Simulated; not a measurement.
**GdBi: which magnetic order is lowest**

Does GdBi prefer parallel or opposed moments?

Main program and level: unnamed code; PBEsol with U = 6 eV on Gd f; plane-wave spin-polarised DFT, collinear, default PAW files, self-consistent single point.

In doubt: couplings from runs with rigid moments are approximate, which bears on exchange couplings and what follows from them.

## 1. The structure

Symmetry: Fm-3m, No. 225, cubic system. Conventional cell: a = 6.388 Å, b = 6.388 Å, c = 6.388 Å, α = 90.00°, β = 90.00°, γ = 90.00°. Gd has 6 Bi at 3.19 Å nearest. Bi has 6 Gd at 3.19 Å nearest. Farther neighbours are not listed.

## 2. Start 1: ferro +

The density is converged from the given moments; the state reached depends on that start.

All moments start parallel, the simplest order.

input.yaml reads:

```yaml
crystal:
  lattice:
    - [0.0, 3.1941487437, 3.1941487437]
    - [3.1941487437, 0.0, 3.1941487437]
    - [3.1941487437, 3.1941487437, 0.0]
  atoms:
    - { symbol: Gd, position: [0.0, 0.0, 0.0], spin: 7.0 }
    - { symbol: Bi, position: [0.5, 0.5, 0.5] }
magnetization:
  spin_polarized: true
kpoints:
  mp_grid: { grid: [12, 12, 12] }
hamiltonian:
  xc: pbesol
  hubbard: { sites: [{ species: Gd, l: f, u_eff: 6.0 }] }
scf:
  occupations: { method: fermi_dirac, width: 0.05 }
  lower_state_search: "off"
checkpoint:
  write: ground.run
  compress: false
  write_wavefunctions: false
  write_every: 100000
```

Launch:

```sh
$ dft run input.yaml --threads 4 --pin off --max-ram 8192MiB --backend cpu --events-out ev --progress --plain --runs-dir out
```

Numbers of over 12 decimals in the logs are rounded to 6 here.

Log:

```text
Gd: projections on atomic orbitals take those of the free atom [Kr 4d10] 4f7 5s2 5p6 5d1 6s2, of charge +0.00 (hamiltonian.pseudopotentials.projection_atoms); the dataset's partial waves leave at most 2.5e-4 of an orbital's norm unspanned inside its sphere
Bi: projections on atomic orbitals take those of the free atom [Xe 4f14] 5d10 6s2 6p3, of charge +0.00 (hamiltonian.pseudopotentials.projection_atoms); the dataset's partial waves leave at most 4.7e-5 of an orbital's norm unspanned inside its sphere
Engine: dft, aarch64-unknown-linux-gnu
Pseudopotentials: kind: paw
Pseudopotential: Gd, paw, valence charge 18, recommended cutoff 420 eV (normal), Gd.paw
Pseudopotential: Bi, paw, valence charge 15, recommended cutoff 420 eV (normal), Bi.paw
Functional definition: PBEsol
  exchange = pbesol_x
  correlation = pbesol_c
Crystal: 2 atoms, lattice volume = 65.177 Å³
Basis set: ecut = 420 eV, 1243 PW (Γ)
Bands: 24, of which v1, the nominal top of the filled ones, is band 17 counted from 1 (16 counted from 0)
Symmetry: 48 space group operations
Space group: Fm-3m (ITA 225), of the structure as read, at distance tolerance 4.0e-5 Å
Magnetic group: BNS 225.116 (UNI 1618), of the structure as read, at distance tolerance 4.0e-5 Å
k-points: 72 of 1728
Non-local potential: Gd, projectors of the file, l = 0: 3, l = 1: 2, l = 2: 2, l = 3: 3
Non-local potential: Bi, projectors of the file, l = 0: 2, l = 1: 2, l = 2: 2, l = 3: 2
PAW form: soft (Blöchl's): semilocal exchange-correlation on the pseudo side does not see the compensation charge
PAW frozen core: Gd, regenerated for the run's functional, and the local potential with it (the file was generated under x = pbe(κ = 0.804, μ = 0.219515), c = pbe(β = 0.066725))
PAW frozen core: Bi, regenerated for the run's functional, and the local potential with it (the file was generated under x = pbe(κ = 0.804, μ = 0.219515), c = pbe(β = 0.066725))
PAW one-centre angular grid: Gd, 590 points (default); XC on 64 Gauss nodes
PAW one-centre angular grid: Bi, 590 points (default); XC on 64 Gauss nodes
Initial density: superposition of atomic densities (chi_scale 0.1, normalization cell, long waves kept (reshape's long-wave potential 0.00 eV rms))
Starting moments: Σ|m| = 7 μB on 1 of 2 sites
Initial wavefunctions: pseudopotential atomic-orbital guess
Functional: x = pbesol(κ = 0.804, μ = 0.123457), c = pbesol(β = 0.046)
iter 1 solved again at ethr=3.05e-3 eV; its pass at ethr=3.10e-3 eV (dr2=1.01e0 eV) is discarded
SCF iter   1: F=—  HF=-21468.790072 eV  |F-HF|=—  |Δ(HF+E_count)|=         —  Δρ=2.04e-1 (↑1.82e-1 ↓2.04e-1)  dr2=1.01e0  dr2_m=2.21e1  M=7.176 μB ∫|m|=7.482 μB  β_m=1.00  ethr=3.05e-3  ⟨swp⟩=1.0  Hψ=18075  notcnv=0
preconditioner: auto → Kerker (q_TF=auto, 2.436 Å⁻¹)  [metal: Δε(μ)=0.041 eV  Ē_g=15.470 eV  σ=0.050 eV  W_gap=0.20  n_scr=14 (ndim 8)  ℏωp=25.6 eV  f_vac=0.000  D(μ)=0.71/eV (n_scr^D=0)]
spin=Collinear: Kerker preconditioning applied to the charge; magnetization (m = ρ↑ − ρ↓) channel mixes plain (no charge-response kernel on spin).
SCF iter   2: F=—  HF=-21465.196288 eV  |F-HF|=—  |Δ(HF+E_count)|=    3.59e0  Δρ=2.40e-2 (↑1.36e-2 ↓2.40e-2)  dr2=5.02e-1  dr2_m=1.04e-1  M=7.043 μB ∫|m|=7.304 μB  β_m=0.30  ethr=3.05e-3  ⟨swp⟩=2.1  Hψ=6960  notcnv=0
SCF iter   3: F=—  HF=-21468.769392 eV  |F-HF|=—  |Δ(HF+E_count)|=    3.57e0  Δρ=1.27e-2 (↑1.27e-2 ↓1.21e-2)  dr2=1.08e-2  dr2_m=8.71e-2  M=7.033 μB ∫|m|=7.274 μB  β_m=0.30  ethr=1.52e-3  ⟨swp⟩=2.4  Hψ=7560  notcnv=0
SCF iter   4: F=—  HF=-21470.279960 eV  |F-HF|=—  |Δ(HF+E_count)|=    1.51e0  Δρ=7.80e-3 (↑7.55e-3 ↓7.80e-3)  dr2=5.56e-3  dr2_m=3.33e-2  M=7.032 μB ∫|m|=7.261 μB  β_m=0.30  ethr=3.27e-5  ⟨swp⟩=2.5  Hψ=7546  notcnv=0  defer=8
SCF iter   5: F=—  HF=-21470.999292 eV  |F-HF|=—  |Δ(HF+E_count)|=   7.19e-1  Δρ=5.07e-3 (↑4.48e-3 ↓5.07e-3)  dr2=2.21e-3  dr2_m=1.33e-2  M=7.031 μB ∫|m|=7.251 μB  β_m=0.30  ethr=1.68e-5  ⟨swp⟩=2.6  Hψ=7537  notcnv=0  defer=9
SCF iter   6: F=—  HF=-21471.346075 eV  |F-HF|=—  |Δ(HF+E_count)|=   3.47e-1  Δρ=4.41e-3 (↑4.41e-3 ↓2.62e-3)  dr2=1.50e-3  dr2_m=7.28e-3  M=7.030 μB ∫|m|=7.243 μB  β_m=0.30  ethr=6.69e-6  ⟨swp⟩=2.2  Hψ=7061  notcnv=0  defer=11
SCF iter   7: F=—  HF=-21471.516681 eV  |F-HF|=—  |Δ(HF+E_count)|=   1.71e-1  Δρ=2.96e-3 (↑2.96e-3 ↓1.68e-3)  dr2=7.46e-4  dr2_m=3.15e-3  M=7.030 μB ∫|m|=7.237 μB  β_m=0.30  ethr=4.54e-6  ⟨swp⟩=2.4  Hψ=7134  notcnv=0  defer=11
SCF iter   8: F=—  HF=-21471.600257 eV  |F-HF|=—  |Δ(HF+E_count)|=   8.36e-2  Δρ=1.61e-3 (↑1.01e-3 ↓1.61e-3)  dr2=4.56e-4  dr2_m=9.32e-4  M=7.030 μB ∫|m|=7.232 μB  β_m=0.30  ethr=2.26e-6  ⟨swp⟩=2.6  Hψ=7396  notcnv=0  defer=14
SCF iter   9: F=—  HF=-21471.641050 eV  |F-HF|=—  |Δ(HF+E_count)|=   4.08e-2  Δρ=9.71e-4 (↑9.71e-4 ↓9.35e-4)  dr2=1.01e-5  dr2_m=5.39e-4  M=7.029 μB ∫|m|=7.229 μB  β_m=0.30  ethr=1.38e-6  ⟨swp⟩=2.1  Hψ=6510  notcnv=0  defer=15
SCF iter  10: F=—  HF=-21471.661960 eV  |F-HF|=—  |Δ(HF+E_count)|=   2.09e-2  Δρ=7.12e-4 (↑5.36e-4 ↓7.12e-4)  dr2=5.31e-5  dr2_m=2.17e-4  M=7.029 μB ∫|m|=7.226 μB  β_m=0.30  ethr=3.05e-8  ⟨swp⟩=3.0  Hψ=8141  notcnv=0  defer=16
SCF iter  11: F=—  HF=-21471.672405 eV  |F-HF|=—  |Δ(HF+E_count)|=   1.04e-2  Δρ=4.68e-4 (↑4.67e-4 ↓4.68e-4)  dr2=2.27e-7  dr2_m=1.31e-4  M=7.029 μB ∫|m|=7.225 μB  β_m=0.30  ethr=3.05e-8  ⟨swp⟩=3.0  Hψ=6530  notcnv=0  defer=16
SCF iter  12: F=—  HF=-21471.677616 eV  |F-HF|=—  |Δ(HF+E_count)|=   5.21e-3  Δρ=3.37e-4 (↑3.26e-4 ↓3.37e-4)  dr2=5.77e-7  dr2_m=6.56e-5  M=7.029 μB ∫|m|=7.223 μB  β_m=0.30  ethr=3.03e-10  ⟨swp⟩=5.0  Hψ=11975  notcnv=0
Mixer restart at iter 12: flushing history
spin-set hold released at iteration 12 (site moments contracting): the magnetisation degrees of freedom join the quasi-Newton model from the next iteration; the mixer history was flushed
SCF iter  13: F=—  HF=-21471.680226 eV  |F-HF|=—  |Δ(HF+E_count)|=   2.61e-3  Δρ=2.47e-4 (↑2.42e-4 ↓2.47e-4)  dr2=7.15e-7  dr2_m=3.56e-5  M=7.029 μB ∫|m|=7.222 μB  β_m=0.65  ethr=6.87e-10  ⟨swp⟩=3.1  Hψ=8816  notcnv=0  defer=16
SCF iter  14: F=—  HF=-21471.682844 eV  |F-HF|=—  |Δ(HF+E_count)|=   2.62e-3  Δρ=9.51e-5 (↑9.51e-5 ↓4.24e-5)  dr2=2.61e-6  dr2_m=2.71e-6  M=7.029 μB ∫|m|=7.219 μB  β_m=0.77  ethr=6.87e-10  ⟨swp⟩=3.8  Hψ=9450  notcnv=0  defer=17
SCF iter  15: F=—  HF=-21471.682845 eV  |F-HF|=—  |Δ(HF+E_count)|=   3.67e-7  Δρ=1.73e-5 (↑1.48e-5 ↓1.73e-5)  dr2=9.63e-8  dr2_m=1.40e-7  M=7.029 μB ∫|m|=7.219 μB  β_m=0.86  ethr=3.03e-10  ⟨swp⟩=1.9  Hψ=10820  notcnv=0
SCF iter  16: F=—  HF=-21471.682845 eV  |F-HF|=—  |Δ(HF+E_count)|=   1.33e-7  Δρ=1.68e-5 (↑1.68e-5 ↓4.24e-6)  dr2=2.73e-7  dr2_m=3.36e-8  M=7.029 μB ∫|m|=7.219 μB  β_m=0.69  ethr=2.92e-10  ⟨swp⟩=3.1  Hψ=8007  notcnv=0
SCF iter  17: F=-21471.682844 eV  HF=-21471.682845 eV  |F-HF|=6.20e-8  |Δ(HF+E_count)|=   2.15e-7  Δρ=4.54e-6 (↑4.54e-6 ↓2.17e-6)  dr2=3.28e-8  dr2_m=2.91e-9  M=7.029 μB ∫|m|=7.219 μB  ethr=2.92e-10  ⟨swp⟩=1.0  Hψ=9864  notcnv=0
SCF 1 converged in 17 iterations: F = -21471.682844 eV  dr2 = 3.28e-8
  greatest PAW one-centre occupation: 0.998 electrons in one spin orbital (limit 2), on the Gd atom at site 0 (counted from 0), in its partial waves of l = 0
SCF converged after 17 iterations
Magnetization: 7.0289 μB (20.0145 up, 12.9855 down)
Absolute magnetization: 7.2202 μB (∫|ρ↑−ρ↓|, with the PAW one-centre terms)
Spin contamination: 0.0162 ħ² per cell (⟨S²⟩ above its minimum at these occupations)
Per-site moments (μB) at R_I (Å): [(7.066752, 1.317586), (-0.074183, 1.317586)]
Free energy (F): -21471.682844 eV
Harris-Foulkes:  -21471.682845 eV  (|F-HF|=6.20e-8)
Internal energy: -21471.680992 eV  (E = F + TS)
E sigma→0 (E₀):  -21471.681918 eV
Entropy (-TS):   -0.001853 eV (-0.926 meV/atom)
Fermi energy:    11.343329 eV
--- Per-component energies (eV) ---
  E_band       = -158.196451
  E_kinetic    = 707.863733
  E_local      = -3676.738624  (includes V_loc(G=0)·N_el)
  E_nonlocal   = 848.025338
  E_hartree    = 1385.679355
  E_xc         = -381.734697
  E_vxc        = -396.564247  (∫ρ·V_xc dr)
  E_hubbard    = 0.071395  (on-site DFT+U / exact-exchange correction)
  E_vhub       = -20.915020  (the Hubbard potential's part of the band-sum identity)
  E_paw        = -16855.545884  (= ΣΔE_a)
  E_vpaw       = -391.236778  (= ΣTr[D̂ρ^β])
  E_aug_tail   = -0.000472  (compensation charges beyond the density's cutoff)
  E_ewald      = -3500.052059
  E_core_change = 0.750923  (= ΣΔE_core)
  E_smearing   = -0.001853  (= −TS)
  E_closure    = 0.000000  (closes the sum)
  Σ components = -21471.682844   (vs F -21471.682844, Δ=0.00e0)
Occupation matrices written to <dir>
```

The job ended after 7.7 s (4 threads of Arm Neoverse V1, shared host; peak memory 0.52 GiB; 27 s of CPU time).

In the SCF lines HF is the Harris–Foulkes energy and dr2 the Hartree energy of the density residual, in eV; the loop may stop once dr2 is under the threshold and the program's other checks hold. Hψ counts applications of the Hamiltonian.

Site moment by atom:

```
atom  site moment (μB)
 Gd1              7.07
 Bi2             -0.07
```

The run ends ferromagnetic, with moments up to 7.07 μB.

## 3. Start 2: antiferro q=(0,1/2,1/2) +−

Wavevectors q are in fractions of the reciprocal vectors of the first cell as typed.

Opposed moments come next; the k mesh has the same density, so that energies compare.

This order needs a doubled cell of 4 atoms.

input.yaml, the sections that differ from step 2:

```yaml
crystal:
  lattice:
    - [0.0, 3.1941487437, 3.1941487437]
    - [6.3882974874, 0.0, 6.3882974874]
    - [6.3882974874, 3.1941487437, 3.1941487437]
  atoms:
    - { symbol: Gd, position: [0.0, 0.0, 0.0], spin: 7.0 }
    - { symbol: Gd, position: [0.0, 0.5, 0.0], spin: -7.0 }
    - { symbol: Bi, position: [0.5, 0.0, 0.5] }
    - { symbol: Bi, position: [0.5, 0.5, 0.5] }
kpoints:
  mp_grid: { grid: [12, 6, 12] }
output:
  write_density: true
  write_potential: true
  elf: true
  volumetric_format: npy
# magnetization, hamiltonian, scf, checkpoint: as in step 2
```

Log:

```text
basis.fft_grid_basis auto: the FFT boxes are laid along the combinations [[1, 0, 0], [-1, 1, 0], [0, -1, 1]] of the cell's own vectors, 4.517, 7.824 and 4.517 Å long. The dense box has 32×54×32 points. Along the cell's own vectors, as sized, it would have 32×64×54, 2.00 times as many. basis.fft_grid_basis: typed keeps the cell's own vectors: state it where this run's energies or levels are differenced outside the eng [...]
[...]
Crystal: 4 atoms, lattice volume = 130.354 Å³
Basis set: ecut = 420 eV, 2509 PW (Γ), FFT grids on a1, −a1+a2, −a2+a3
Bands: 48, of which v1, the nominal top of the filled ones, is band 33 counted from 1 (32 counted from 0)
Symmetry: 16 space group operations
[...]
k-points: 100 of 864
[...]
Starting moments: Σ|m| = 14 μB on 2 of 4 sites
Starting magnetic order: antiferromagnet; a translation exchanges its spin sublattices: spin-degenerate at every k-point
[...]
SCF iter   1: F=—  HF=-42937.852149 eV  |F-HF|=—  |Δ(HF+E_count)|=         —  Δρ=1.94e-1 (↑1.94e-1 ↓1.94e-1)  dr2=2.13e0  dr2_m=4.45e1  M=0.000 μB ∫|m|=15.230 μB  β_m=1.00  ethr=3.10e-3  ⟨swp⟩=6.3  Hψ=17331  notcnv=0
[...]
SCF iter  14: F=-42943.376498 eV  HF=-42943.376498 eV  |F-HF|=4.03e-9  |Δ(HF+E_count)|=   6.14e-8  Δρ=1.45e-6 (↑1.45e-6 ↓1.45e-6)  dr2=1.18e-8  dr2_m=7.05e-10  M=0.000 μB ∫|m|=14.467 μB  ethr=1.52e-10  ⟨swp⟩=11.3  Hψ=21332  notcnv=0
SCF 1 converged in 14 iterations: F = -42943.376498 eV  dr2 = 1.18e-8
[...]
SCF converged after 14 iterations
Magnetization: 0.0000 μB (33.0000 up, 33.0000 down)
Absolute magnetization: 14.4686 μB (∫|ρ↑−ρ↓|, with the PAW one-centre terms)
[...]
Per-site moments (μB) at R_I (Å): [(7.093629, 1.317586), (-7.093629, 1.317586), (0.029849, 1.317586), (-0.029849, 1.317586)]
Free energy (F): -42943.376498 eV
[...]
Internal energy: -42943.372272 eV  (E = F + TS)
E sigma→0 (E₀):  -42943.374385 eV
Entropy (-TS):   -0.004226 eV (-1.057 meV/atom)
Fermi energy:    11.363770 eV
[...]
--- Band table (eV; the first three rows and the last of 200) ---
  k-point 0 ↑: bands = [... 29 lower, 10.7644, 10.8941, 12.0793, 12.0798, 12.0798, 12.3390, 12.3390, 12.4461, ... 11 higher]
  k-point 1 ↑: bands = [... 29 lower, 10.6439, 11.1320, 11.3515, 11.5582, 11.5835, 12.4814, 12.5215, 12.6163, ... 11 higher]
  k-point 2 ↑: bands = [... 29 lower, 9.9705, 10.3601, 10.8940, 10.8993, 11.8184, 12.6500, 12.6981, 12.7969, ... 11 higher]
  k-point 99 ↓: bands = [... 29 lower, 9.1123, 9.1848, 9.1848, 9.2859, 13.1514, 13.1514, 13.6822, 13.9054, ... 11 higher]
Occupation matrices written to <dir>
```

Elapsed: 23 s, on 4 threads; peak memory 1.2 GiB; 84 s of CPU time.

Site moment by atom:

```
atom  site moment (μB)
 Gd1              7.09
 Gd2             -7.09
 Bi3              0.03
 Bi4             -0.03
```

The run ends antiferromagnetic, with moments up to 7.09 μB, 2.70 meV an atom below the first run in free energy.

## 4. Order 3, typed as antiferro q=(0,0,1/2) +−

A self-consistent run from these starting moments shows which magnetic state they lead to.

The cell is doubled to 4 atoms to hold this order.

This run holds the same structure in another cell (b 9.034 → 4.517 Å, c 7.824 → 9.034 Å, α 30.0 → 60.0°, β 54.7 → 60.0°).

input.yaml, the sections that differ from step 3:

```yaml
crystal:
  lattice:
    - [0.0, 3.1941487437, 3.1941487437]
    - [3.1941487437, 0.0, 3.1941487437]
    - [6.3882974874, 6.3882974874, 0.0]
  atoms:
    - { symbol: Gd, position: [0.0, 0.0, 0.0], spin: 7.0 }
    - { symbol: Gd, position: [0.0, 0.0, 0.5], spin: -7.0 }
    - { symbol: Bi, position: [0.5, 0.5, 0.25] }
    - { symbol: Bi, position: [0.5, 0.5, 0.75] }
kpoints:
  mp_grid: { grid: [12, 12, 6] }
# magnetization, hamiltonian, scf, checkpoint: as in step 3
# output: removed
```

Log:

```text
[...]
Crystal: 4 atoms, lattice volume = 130.354 Å³
Basis set: ecut = 420 eV, 2503 PW (Γ)
Bands: 48, of which v1, the nominal top of the filled ones, is band 33 counted from 1 (32 counted from 0)
Symmetry: 12 space group operations
[...]
k-points: 98 of 864
[...]
Starting moments: Σ|m| = 14 μB on 2 of 4 sites
[...]
Per-site moments (μB) at R_I (Å): [(7.121694, 1.317586), (-7.121694, 1.317586), (-8.77230506181183e-17, 1.317586), (7.195028651661677e-17, 1.317586)]
Free energy (F): -42943.391790 eV
[...]
Internal energy: -42943.387426 eV  (E = F + TS)
E sigma→0 (E₀):  -42943.389608 eV
Entropy (-TS):   -0.004364 eV (-1.091 meV/atom)
Fermi energy:    11.368917 eV
[...]
Occupation matrices written to <dir>
[key lines of the parts left out:]
SCF converged after 15 iterations
Magnetization: 0.0000 μB (33.0000 up, 33.0000 down)
```

Wall time 18 s (4 threads); peak memory 1.2 GiB.

Site moment by atom:

```
atom  site moment (μB)
 Gd1              7.12
 Gd2             -7.12
 Bi3              0.00
 Bi4              0.00
```

The run ends antiferromagnetic, with moments up to 7.12 μB, 6.53 meV an atom below the first run in free energy.

## 5. Ranking

Lowest of the starts tried; no proof of the ground state. Ranking, by row:

```
               typed order        final state  order kept  energy over the lowest (meV an atom)  energy (meV a magnetic atom)  largest moment (μB)  net moment (μB a cell)  atoms
  antiferro q=(0,0,1/2) +-  antiferromagnetic         yes                                     0                             0                7.122                       0      4
antiferro q=(0,1/2,1/2) +-  antiferromagnetic         yes                                 3.823                         7.646                7.094                       0      4
                   ferro +      ferromagnetic         yes                                 6.525                         13.05                7.067                   7.029      2
```

## 6. Do the couplings give these energies?

Couplings from a run on the lowest state (rigid moments), the nearest shells, then any above a tenth of the largest J:

```
 pair  distance (Å)  mean J (meV)  range within the shell (meV)
Gd–Gd          4.52        -0.257                         0.039
Gd–Gd          6.39        -0.721                             0
Gd–Gd          7.82       -0.0435                             0
Gd–Gd          9.03      -0.00245                             0
Gd–Gd         10.10       -0.0392                             0
```

With E = −Σ J e·e over ordered pairs, summed pair by pair out to 11.06 Å, the orders cost (meV a magnetic atom):

```
               typed order  self-consistent  from the couplings
  antiferro q=(0,0,1/2) +-              0.0                 0.0
antiferro q=(0,1/2,1/2) +-              7.6                 7.1
                   ferro +             13.1                13.9
```

## 7. Results

```
lowest state found                : antiferromagnetic (typed antiferro q=(0,0,1/2) +−)
largest site moment in that state : 7.12 μB
net moment a cell in that state   : 0 μB
next state                        : antiferromagnetic, 7.65 meV a magnetic atom higher
```

Of the runs that finished, the antiferromagnetic state from the start «antiferro q=(0,0,1/2) +−» lies lowest, with moments up to 7.12 μB, 7.6 meV a magnetic atom below the next, another antiferromagnetic state. The moments on Gd change by no more than 1 % between the orders, so they keep their size. The couplings rank the orders as the self-consistent runs do; the largest miss is 0.859 meV, on an order at 13.1 meV.

To bear in mind: Only free energies at a smearing of 0.05 eV are compared; with states at the Fermi level the differences shift at zero width. Only 3 distinct end states were reached, which is no proof of the ground state: further patterns and wavevectors are not in the ranking. The cell is a computed entry of a database, at its computed volume; whether it is the phase that this substance takes at low temperature was not checked, so the results belong to this structure alone. The program's own search for lower states was off in the run that this rests on. The 4f shell is half filled, so it carries no orbital moment to first order.

[Logs and program files are shortened in this print: banners, set-up blocks, solver, clock and traceback lines can be left out without a mark of their own.]

[Logs are printed without paths, hosts, clocks, repeated set-up lines and the standing remarks that a program may print on its own settings, such as how far it seeks lower states.]

[Hosts, paths, dates, database ids (printed as entryN), source tags and the programs' standing remarks are cut or masked in the printed files.]

[Where a cell is said to come from a database of computed structures, the database is the Materials Project.]
